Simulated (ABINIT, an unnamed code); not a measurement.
An input for ABINIT 10.8.3.22 (patched build) (MgS (Niningerite)):

```
acell 3*1.0 Angstrom
rprim 
  0.000000000000 2.601650000000 2.601650000000
  2.601650000000 0.000000000000 2.601650000000
  2.601650000000 2.601650000000 0.000000000000
ntypat 2
znucl 12 16
natom 2
typat 1 2
xred 
  0.000000000000 0.000000000000 0.000000000000
  0.500000000000 0.500000000000 0.500000000000
pp_dirpath "pseudos"
pseudos "Mg.upf, S.upf"
ecut 38
ngkpt 4 4 4
nshiftk 1
shiftk 0 0 0
kptopt 1
chksymbreak 0
istwfk *1
occopt 1
irdwfk 1
optdriver 3
nband 50
ecuteps 5.2
inclvkb 2
awtr 1
symchi 1
gwcalctyp 2
nfreqre 16
freqremax 40 eV
nfreqim 8
spmeth 1
nomegasf 120
indata_prefix "in"
outdata_prefix "out"
tmpdata_prefix "tmp"
```

```sh
abinit run.abi > log
```

**Question.** How long will it take on 1 MPI rank of Arm Neoverse V2, shared host, and how much memory?

It took 23 s; on shared hardware allow 11 s to 45 s. Peak host memory was 0.25 GiB.

[Paths, hosts, dates, memory and timing lines, banners, echoed tables and standing remarks are left out of the program output.]

[Logs are printed without paths, hosts, clocks, repeated set-up lines and the standing remarks that a program may print on its own settings, such as how far it seeks lower states.]

[Runs of the session that timed out or met a known fault of the program may be left out.]

[Hosts, paths, dates, database ids (printed as entryN), source tags and the programs' standing remarks are cut or masked in the printed files.]

[G0W0 gaps are taken among the corrected bands and points alone; a level outside them can change the order at an edge.]

[Where the unnamed code stands beside ABINIT at settings called matched, ABINIT's density can come from a denser mesh and the files from another edition; pairs whose starting gaps differed by over 0.03 eV were left out, so agreement reads better than it is.]
